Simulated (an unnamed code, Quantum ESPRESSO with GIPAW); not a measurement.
# 17O assignment in CsH2PO4

The values are calculated: DFT, PBEsol, plane-wave PAW (pslibrary 1.0.0 recipes), scalar-relativistic, GIPAW shieldings (Quantum ESPRESSO with GIPAW, a patched development version); field gradients by the unnamed code. Shieldings are without the macroscopic shape term, which is common to all sites.

```xyz
16
Lattice="4.8802 0.0000 0.0000 0.0000 6.3830 0.0000 -2.4095 0.0000 7.5362" Properties=species:S:1:pos:R:3 pbc="T T T"
Cs   -0.4504    1.5958    2.0034
Cs    2.9211    4.7873    5.5328
P     2.0248    4.7873    1.7848
P     0.4459    1.5958    5.7514
O     0.7108    0.3154    6.5975
O     1.7599    3.5069    0.9387
O     1.7599    6.0676    0.9387
O     0.7108    2.8761    6.5975
O     0.9499    4.7873    2.9461
O     1.5209    1.5958    4.5901
O     3.3850    4.7873    2.4606
O    -0.9143    1.5958    5.0756
H     2.4401    0.0000    0.0000
H     2.4401    3.1915    0.0000
H    -0.0458    4.7873    2.6556
H     2.5165    1.5958    4.8806
```

The cell is an entry of the Crystallography Open Database. The coordinates shown are those after relaxation (atoms relaxed).

The O sites:

| site | atom no. | atoms in cell | site symmetry | surroundings | bonds (Å) |
| --- | --- | --- | --- | --- | --- |
| O(1) | 5 | 4 | 1 | in a symmetric O-H-O bridge; 5 neighbours | 1.20 to 3.47 |
| O(2) | 9 | 2 | m | hydroxyl; 5 neighbours | 1.04 to 3.61 |
| O(3) | 11 | 2 | m | non-bridging on P; 4 neighbours | 1.52 to 3.39 |

The lines to be assigned:

| line | σ_iso (ppm) | relative area | span (ppm) | skew | \|C_Q\| (MHz) | η_Q |
| --- | --- | --- | --- | --- | --- | --- |
| A | 172.3 | 1 | 83.4 | 0.88 | 6.89 | 0.78 |
| B | 136.3 | 1 | 66.9 | 0.70 | 5.94 | 0.12 |
| C | 126.2 | 2 | 77.4 | 0.42 | 5.98 | 0.51 |

Simulated spectrum: 17O static powder, 7.05 T (40.7 MHz), central transition to second order, lines broadened by 31 ppm; the axis counts ppm from the isotropic position of the most shielded site, as −Δσ; rigid lattice, with dipolar and J couplings and satellite transitions left out.

offset (ppm), intensity and a bar:
```
      725       0.00 
      665       0.00 
      604       0.00 
      544       0.02 #
      488       0.06 ##
      428       0.07 ##
      367       0.28 ########
      311       0.47 ##############
      251       0.88 ##########################
      232       1.00 ##############################
      191       0.79 ########################
      135       0.73 ######################
       74       0.60 ##################
       14       0.69 #####################
      -47       0.74 ######################
     -102       0.80 ########################
     -163       0.94 ############################
     -186       1.00 ##############################
     -223       0.86 ##########################
     -279       0.78 ########################
     -339       0.85 ##########################
     -349       0.86 ##########################
     -400       0.73 ######################
     -456       0.48 ##############
     -516       0.36 ###########
     -576       0.33 ##########
     -637       0.11 ###
     -693       0.09 ###
     -753       0.08 ##
     -813       0.08 ##
     -869       0.08 ##
     -930       0.07 ##
     -990       0.07 ##
    -1046       0.02 
    -1106       0.00 
    -1167       0.00 
    -1222       0.00
```

Most prominent maxima (ppm: height): 232: 1.00, -186: 1.00.

**Question.** Which site gives which line?

By the calculation: A is O(2) (hydroxyl; 5 neighbours); B is O(3) (non-bridging on P; 4 neighbours); C is O(1) (in a symmetric O-H-O bridge; 5 neighbours). The areas settle C, whose multiplicities are unique. The kinds of oxygen differ: hydroxyl (O(2)) has σ near 172 ppm and |C_Q| near 6.9 MHz; non-bridging on P (O(3)) has σ near 136 ppm and |C_Q| near 5.9 MHz; in a symmetric O-H-O bridge (O(1)) has σ near 126 ppm and |C_Q| near 6.0 MHz.

Wall times in the study that this comes from, which may hold more runs than are used here (PBEsol, CsPH2O4, 16 atoms), on shared hosts:

| program | run | k-mesh | cutoff | hardware | wall time |
| --- | --- | --- | --- | --- | --- |
| unnamed code | SCF and fields at the nuclei | 4×3×3 | 420 eV | 8 threads of Arm Neoverse V1 | 1.5 s |

Each time is that of one step. Some steps read the files of earlier runs, which need not all be listed here.

[Banner, clock, file and message-heading lines were taken out of the pw.x and gipaw.x logs.]

[Logs are printed without paths, hosts, clocks, repeated set-up lines and the standing remarks that a program may print on its own settings, such as how far it seeks lower states.]

[Hosts, paths, dates, database ids (printed as entryN), source tags and the programs' standing remarks are cut or masked in the printed files.]

[This study's Quantum ESPRESSO runs used a patched development version (8.0dev).]
